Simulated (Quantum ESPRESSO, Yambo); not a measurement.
# Excitons of ZnSe (Stilleite) on ever denser meshes, part 3 of 4

Aim: the absorption spectrum of ZnSe (Stilleite) with electron-hole interaction, and what each part of the kernel does.

Quantum ESPRESSO 7.5 and Yambo 5.3.0; PBE and many-body steps on it, plane waves. Known limits of the many-body steps: not at the basis limit; no spin-orbit coupling; coarse k mesh; bindings not settled in the k mesh.

So far. Step 8 (Triplet (no exchange term)): The lowest triplet lies at 1.839 eV; without spin-orbit coupling triplets are dark, so no spectrum is read. Step 9 (Empty states on the mesh, 6×6×6 mesh, 32 bands): On this mesh the gap is 1.291 eV.

## Step 11: k mesh (6×6×6)

This step: Bethe-Salpeter equation on PBE with a scissors shift, plane waves, norm-conserving pseudopotentials.

bse6.in reads:

```
optics
bss
bse
em1s
dipoles
rim_cut
RandQpts= 1000000
RandGvec= 1 RL
Chimod= "HARTREE"
BSKmod= "SEX"
BSEmod= "resonant"
BSSmod= "d"
BSENGexx= 20 Ry
BSENGBlk= 4 Ry
% BSEQptR
 1 | 1 |
%
% BSEBands
 20 | 23 |
%
% BEnRange
 0 | 4 | eV
%
% BDmRange
 0.1 | 0.1 | eV
%
BEnSteps= 81
% BLongDir
 1 | 0 | 0 |
%
% BndsRnXs
 14 | 32 |
%
NGsBlkXs= 4 Ry
% LongDrXs
 1 | 1 | 1 |
%
% KfnQP_E
 0.751 | 1.0 | 1.0 |
%
WRbsWF
FFTGvecs= 47 Ry
```

Command:

```
$ OMP_NUM_THREADS=1 mpirun -n 8 yambo -F bse6.in -J bse6 -C bse6 > bse6.log
```

Log:

```text
 Yambo, version 5.3.0

 [02] CORE Variables Setup
 =========================

  [... cell, symmetries and grids as in the set-up ...]

  [02.05] Energies & Occupations
  ==============================

  [X] === General ===
  [X] Electronic Temperature                        :  0.000000  0.000000 [eV K]
  [X] Bosonic    Temperature                        :  0.000000  0.000000 [eV K]
  [X] Finite Temperature mode                       : no
  [X] El. density                                   :  0.96675E+24 [cm-3]
  [X] Fermi Level                                   :  8.779090 [eV]

  [X] === Gaps and Widths ===
  [X] Conduction Band Min                           :  1.291205 [eV]
  [X] Valence Band Max                              :  0.000000 [eV]
  [X] Filled Bands                                  :  22
  [X] Empty Bands                                   :   23   32
  [X] Direct Gap                                    :  1.291205 [eV]
  [X] Direct Gap localized at k                     :  1
  [X] Indirect Gap                                  :  1.291205 [eV]
  [X] Indirect Gap between kpts                     :  1  1
  [X] Last valence band width                       :  2.548289 [eV]
  [X] 1st conduction band width                     :  3.495462 [eV]

 [03] Transferred momenta grid and indexing
 ==========================================

 [BZ sampling] Q-grid is User defined and/or read from the database

 IBZ Q-points                                      :  16
 BZ  Q-points                                      :  216

 K/Q-points units:
 rlu = crystal or reduced units; cc = cartesian coordinates; iku = interal k-units

 Q [ 1]         [rlu]:  0.000000  0.000000  0.000000
 Q [ 2]         [rlu]:  0.34523E-17  0.34523E-17  0.16667
[...]

 [11] Game Over & Game summary
```

This step gave:

```
transitions in the window                                      : 648
direct gap of the transition levels                            : 2.042 eV
lowest state                                                   : 1.845 eV
first strong exciton (over a fiftieth of the strongest listed) : 1.845 eV
binding of the lowest state below the direct gap               : 0.1975 eV
Coulomb term of one mesh cell                                  : 0.2273 eV
```

The binding is 0.87 times the screened Coulomb term of one mesh cell (0.23 eV), so it is not shown settled.

The lowest state lies at 1.845 eV, 0.197 eV under the direct gap.

## Step 12: Triplet (no exchange term)

bse7.in, as its differences from bse6.in of step 11:

```diff
@@ -12,3 +12,3 @@
 BSSmod= "d"
-BSENGexx= 20 Ry
+BSENGexx= 1 RL
 BSENGBlk= 4 Ry
```

Command:

```
$ OMP_NUM_THREADS=1 mpirun -n 8 yambo -F bse7.in -J bse7,bse6_W -C bse7 > bse7.log
```

Log:

```text
 Yambo, version 5.3.0

 [02] CORE Variables Setup
 =========================

  [... cell, symmetries and grids as in the set-up ...]

  [02.05] Energies & Occupations
  ==============================

  [X] === General ===
  [X] Electronic Temperature                        :  0.000000  0.000000 [eV K]
  [X] Bosonic    Temperature                        :  0.000000  0.000000 [eV K]
  [X] Finite Temperature mode                       : no
  [X] El. density                                   :  0.96675E+24 [cm-3]
[...]

 [11] Game Over & Game summary
[key lines of the parts left out:]
```

The lowest triplet lies at 1.838 eV; without spin-orbit coupling triplets are dark, so no spectrum is read.

## Step 13: Empty states on the mesh, 8×8×8 mesh, 32 bands

This step: Quantum ESPRESSO 7.5; DFT, PBE, plane waves, norm-conserving pseudopotentials.

pw.in reads:

```
&control
  calculation = 'nscf'
  prefix = 'x'
  outdir = 'o'
  pseudo_dir = 'pseudo'
/
&system
  ibrav = 0
  nat = 2
  ntyp = 2
  ecutwfc = 104.0
  nbnd = 32
  force_symmorphic = .true.
/
&electrons
  conv_thr = 1e-9
  electron_maxstep = 80
  diago_full_acc = .true.
  diago_thr_init = 5e-6
/
ATOMIC_SPECIES
  Zn 65.38 Zn.upf
  Se 78.971 Se.upf
CELL_PARAMETERS angstrom
  -0.0000000000 2.8338000000 2.8338000000
  2.8338000000 -0.0000000000 2.8338000000
  2.8338000000 2.8338000000 0.0000000000
ATOMIC_POSITIONS crystal
  Zn 0.0000000000 0.0000000000 0.0000000000
  Se 0.2500000000 0.2500000000 0.2500000000
K_POINTS automatic
  8 8 8 0 0 0
```

Command:

```
$ OMP_NUM_THREADS=1 mpirun -n 8 pw.x -nk 4 -in pw.in > pw.out
```

Log:

```text
[banner, memory and clock lines left out]
Program PWSCF v.7.5 starts

     Atomic positions and unit cell read from directory:
     o/x.save/

     Message from routine setup:
     using ibrav=0 with symmetry is DISCOURAGED, use correct ibrav instead

     bravais-lattice index     =            0
     lattice parameter (alat)  =       7.5733  a.u.
     unit-cell volume          =     307.1384 (a.u.)^3
     number of atoms/cell      =            2
     number of atomic types    =            2
     number of electrons       =        44.00
[...]
k = 0.0884 0.0884-0.0884 (  5522 PWs)   bands (ev):

  -198.4430-137.9212-137.9212-137.9212-116.4660 -70.6257 -70.6256 -70.6256
[...]
k = 0.1768 0.1768-0.1768 (  5492 PWs)   bands (ev):

  -198.4430-137.9212-137.9212-137.9212-116.4660 -70.6257 -70.6257 -70.6257
[...]
2.2993   2.6051   2.6051   5.7361   8.3032   8.3032  11.5301  15.2249
    15.2249  15.3508  19.2392  19.2392  19.5070  22.7695  25.8479  25.8479

          k = 0.2652 0.2652-0.2652 (  5516 PWs)   bands (ev):

     [... further k-points ...]

     highest occupied, lowest unoccupied level (ev):     8.7791   10.0703

     XML data file, pseudopotentials, collected wavefunctions
```

Elapsed: 4.1 s, on 8 MPI ranks; peak memory 0.41 GiB; 32 s of CPU time.

Numbers from this step:

```yaml
gap: 1.291 eV
k_of_the_valence_top: 0, 0, 0
k_of_the_conduction_bottom: 0, 0, 0
least_direct_gap: 1.291 eV
k_points_computed: 29
lowest_point_of_the_top_converged_band_above_the_valence_top: 13.07 eV
```

On this mesh the gap is 1.291 eV.

## Step 14: Conversion and set-up

This step: Yambo 5.3.0; conversion and set-up on PBE, plane waves, norm-conserving pseudopotentials.

Command:

```
$ (cd o/x.save; p2y > p2y.log; mv SAVE ../..); yambo > setup.log
```

Log:

```text
 Yambo, version 5.3.0

 [02] CORE Variables Setup
 =========================

  [02.01] Unit cells
  ==================

  Cell kind             :  FCC
  Atoms in the cell     :  Zn  Se
  number of Zn atoms    :  1
  number of Se atoms    :  1

  List of atomic masses
  Mass of Zn    :  65.38000
  Mass of Se    :  78.97100

  List of atomic coordinates    : [cc]
  Zn1       :  0.000000  0.000000  0.000000  order 1
  Se1       :  2.677553  2.677553  2.677553  order 2

  Alat factors          :  5.355106  5.355106  5.355106 [a.u.]
  Direct lattice volume :  307.1384 [a.u.]
[...]
Q [ 1]         [rlu]:  0.000000  0.000000  0.000000
 Q [ 2]         [rlu]:  0.16821E-17  0.16821E-17  0.12500
 Q [ 3]         [rlu]:  0.33641E-17  0.33641E-17  0.25000
[...]
Q [ 8]         [rlu]: -0.10514E-16  0.12500      0.37500
 Q [ 9]         [rlu]: -0.14510E-16  0.12500      0.50000
 Q [10]         [rlu]: -0.67283E-17  0.12500     -0.37500
     [... 17 further rows ...]
 Q [28]         [rlu]:  0.125000 -0.500000 -0.375000
 Q [29]         [rlu]:  0.250000 -0.500000 -0.250000

  [03.01] X indexes
  =================

   [03.01.01] Sigma indexes
   ========================

 [06] Game Over & Game summary
```

## Step 15: k mesh (8×8×8)

This step: Bethe-Salpeter equation on PBE with a scissors shift, plane waves, norm-conserving pseudopotentials.

bse9.in, as its differences from bse7.in of step 12:

```diff
@@ -12,3 +12,3 @@
 BSSmod= "d"
-BSENGexx= 1 RL
+BSENGexx= 20 Ry
 BSENGBlk= 4 Ry
```

Command:

```
$ OMP_NUM_THREADS=1 mpirun -n 8 yambo -F bse9.in -J bse9 -C bse9 > bse9.log
```

Log:

```text
 Yambo, version 5.3.0

 [02] CORE Variables Setup
 =========================

  [... cell, symmetries and grids as in the set-up ...]

  [02.05] Energies & Occupations
  ==============================

  [X] === General ===
  [X] Electronic Temperature                        :  0.000000  0.000000 [eV K]
  [X] Bosonic    Temperature                        :  0.000000  0.000000 [eV K]
  [X] Finite Temperature mode                       : no
  [X] El. density                                   :  0.96675E+24 [cm-3]
[...]
==========================================================

   [BSE] Exchange components :   531
   [BSE] Correlation components :    59   331

    [08.01.05.01] Screened interaction header I/O
    =============================================

    [08.01.05.02] Main kernel loop
    ==============================

    [08.01.05.03] Wave-Function Phases
    ==================================

    [BSE] WF phases found       :  47.98851 [o/o]

   [08.01.06] BSE solver(s) @q1
   ============================

   [SLK-Digonalization]  Pools        :  2
   [SLK-Digonalization]  BLACS grid   :  2  2

   [08.01.07] Diago Solver @q1
   ===========================

 [11] Game Over & Game summary
```

Numbers from this step:

```
transitions in the window                                      : 1536
direct gap of the transition levels                            : 2.042 eV
lowest state                                                   : 1.870 eV
first strong exciton (over a fiftieth of the strongest listed) : 1.870 eV
binding of the lowest state below the direct gap               : 0.1720 eV
Coulomb term of one mesh cell                                  : 0.1966 eV
```

The binding is 0.87 times the screened Coulomb term of one mesh cell (0.20 eV), so it is not shown settled.

The lowest state lies at 1.870 eV, 0.172 eV under the direct gap.

Field along x; broadening 0.1 eV; transition window only. Limits: finite bands, cutoff and mesh; no spin-orbit coupling; exciton not shown settled in the k mesh. Table of ε₂ by photon energy; read off at these points:

```
photon energy (eV)     BSE  no electron-hole interaction
              0.00  0.0665                        0.0483
              0.10  0.0710                        0.0511
              0.20  0.0762                        0.0542
              0.30  0.0820                        0.0578
              0.45  0.0925                        0.0639
              0.55   0.101                        0.0687
              0.65   0.111                        0.0743
              0.75   0.123                        0.0808
              0.85   0.138                        0.0885
              0.95   0.156                        0.0979
              1.10   0.195                         0.116
              1.20   0.234                         0.133
              1.30   0.290                         0.156
              1.40   0.380                         0.188
              1.50   0.538                         0.236
              1.60   0.861                         0.314
              1.75    2.58                         0.581
              1.85    5.86                          1.08
              1.95    3.84                          2.58
              2.05    1.66                          4.65
              2.15   0.979                          2.26
              2.25   0.756                          1.03
              2.40   0.726                         0.554
              2.50   0.841                         0.475
              2.60    1.11                         0.472
              2.70    1.72                         0.529
              2.80    3.33                         0.668
              2.90    8.07                         0.977
              2.95    10.6                          1.27
              3.05    6.22                          2.62
              3.15    3.04                          6.02
              3.25    2.23                          4.50
              3.35    2.33                          2.07
              3.45    3.28                          1.38
              3.55    6.19                          1.28
              3.70    17.2                          1.88
              3.80    14.8                          3.34
              3.90    10.6                          6.87
              4.00    6.82                          10.4
```

## Step 16: Triplet (no exchange term)

bse10.in, as its differences from bse9.in of step 15:

```diff
@@ -12,3 +12,3 @@
 BSSmod= "d"
-BSENGexx= 20 Ry
+BSENGexx= 1 RL
 BSENGBlk= 4 Ry
```

Command:

```
$ OMP_NUM_THREADS=1 mpirun -n 8 yambo -F bse10.in -J bse10,bse9_W -C bse10 > bse10.log
```

Log:

```text
 Yambo, version 5.3.0

 [02] CORE Variables Setup
 =========================

  [... cell, symmetries and grids as in the set-up ...]

  [02.05] Energies & Occupations
  ==============================

  [X] === General ===
  [X] Electronic Temperature                        :  0.000000  0.000000 [eV K]
  [X] Bosonic    Temperature                        :  0.000000  0.000000 [eV K]
  [X] Finite Temperature mode                       : no
  [X] El. density                                   :  0.96675E+24 [cm-3]
[...]
=========================================

  [WARNING] [r,Vnl^pseudo] included in position and velocity dipoles.

  [WARNING] In case H contains other non local terms, these are neglected

 [07] Static Dielectric Matrix
 =============================

    [08.01.05.02] Main kernel loop
    ==============================

    [08.01.05.03] Wave-Function Phases
    ==================================

    [BSE] WF phases found       :  47.98851 [o/o]

   [08.01.06] BSE solver(s) @q1
   ============================

   [SLK-Digonalization]  Pools        :  2
   [SLK-Digonalization]  BLACS grid   :  2  2

   [08.01.07] Diago Solver @q1
   ===========================

 [11] Game Over & Game summary
```

The lowest triplet lies at 1.867 eV; without spin-orbit coupling triplets are dark, so no spectrum is read.

## Step 17: Empty states on the mesh, 10×10×10 mesh, 32 bands

This step: Quantum ESPRESSO 7.5; DFT, PBE, plane waves, norm-conserving pseudopotentials.

pw.in: that of step 13 with these lines changed.

```diff
@@ -31,2 +31,2 @@
 K_POINTS automatic
-  8 8 8 0 0 0
+  10 10 10 0 0 0
```

Command:

```
$ OMP_NUM_THREADS=1 mpirun -n 8 pw.x -nk 4 -in pw.in > pw.out
```

Log:

```text
[banner, memory and clock lines left out]
Program PWSCF v.7.5 starts

     Atomic positions and unit cell read from directory:
     o/x.save/

     Message from routine setup:
     using ibrav=0 with symmetry is DISCOURAGED, use correct ibrav instead

     bravais-lattice index     =            0
     lattice parameter (alat)  =       7.5733  a.u.
     unit-cell volume          =     307.1384 (a.u.)^3
     number of atoms/cell      =            2
     number of atomic types    =            2
     number of electrons       =        44.00
[...]
k = 0.0707 0.0707-0.0707 (  5540 PWs)   bands (ev):

  -198.4430-137.9212-137.9212-137.9212-116.4660 -70.6257 -70.6256 -70.6256
[...]
k = 0.1414 0.1414-0.1414 (  5498 PWs)   bands (ev):

  -198.4430-137.9212-137.9212-137.9212-116.4660 -70.6257 -70.6257 -70.6257
[...]
2.2729   2.6034   2.6034   6.4100   8.4387   8.4387  11.4634  14.8713
    15.1056  15.1056  19.1778  19.1778  19.7485  21.8088  24.7766  24.7766

          k = 0.2121 0.2121-0.2121 (  5495 PWs)   bands (ev):

     [... further k-points ...]

     highest occupied, lowest unoccupied level (ev):     8.7791   10.0703

     XML data file, pseudopotentials, collected wavefunctions
```

Run time: 5.8 s. Hardware: 8 MPI ranks; peak memory 0.41 GiB.

Numbers from this step:

```yaml
gap: 1.291 eV
k_of_the_valence_top: 0, 0, 0
k_of_the_conduction_bottom: 0, 0, 0
least_direct_gap: 1.291 eV
k_points_computed: 47
lowest_point_of_the_top_converged_band_above_the_valence_top: 13.07 eV
```

On this mesh the gap is 1.291 eV.

## Step 18: Conversion and set-up

This step: Yambo 5.3.0; conversion and set-up on PBE, plane waves, norm-conserving pseudopotentials.

Command:

```
$ (cd o/x.save; p2y > p2y.log; mv SAVE ../..); yambo > setup.log
```

Log:

```text
 Yambo, version 5.3.0

 [02] CORE Variables Setup
 =========================

  [02.01] Unit cells
  ==================

  Cell kind             :  FCC
  Atoms in the cell     :  Zn  Se
  number of Zn atoms    :  1
  number of Se atoms    :  1

  List of atomic masses
  Mass of Zn    :  65.38000
  Mass of Se    :  78.97100

  List of atomic coordinates    : [cc]
  Zn1       :  0.000000  0.000000  0.000000  order 1
  Se1       :  2.677553  2.677553  2.677553  order 2

  Alat factors          :  5.355106  5.355106  5.355106 [a.u.]
  Direct lattice volume :  307.1384 [a.u.]
[...]
Q [ 1]         [rlu]:  0.000000  0.000000  0.000000
 Q [ 2]         [rlu]:  0.41498E-18  0.41498E-18  0.10000
 Q [ 3]         [rlu]: -0.19197E-16 -0.53196E-17  0.20000
[...]
Q [ 8]         [rlu]: -0.36848E-17  0.10000      0.20000
 Q [ 9]         [rlu]: -0.73695E-17  0.10000      0.30000
 Q [10]         [rlu]: -0.15708E-16  0.10000      0.40000
     [... 35 further rows ...]
 Q [46]         [rlu]:  0.200000  0.400000 -0.300000
 Q [47]         [rlu]:  0.200000 -0.500000 -0.300000

  [03.01] X indexes
  =================

   [03.01.01] Sigma indexes
   ========================

 [06] Game Over & Game summary
```

[end of part 3 of 4]

[Paths, hosts, dates, memory and timing lines, banners, echoed tables and standing remarks are left out of the program output.]

[Logs are printed without paths, hosts, clocks, repeated set-up lines and the standing remarks that a program may print on its own settings, such as how far it seeks lower states.]

[Runs of the session that timed out or met a known fault of the program may be left out.]

[Hosts, paths, dates, database ids (printed as entryN), source tags and the programs' standing remarks are cut or masked in the printed files.]
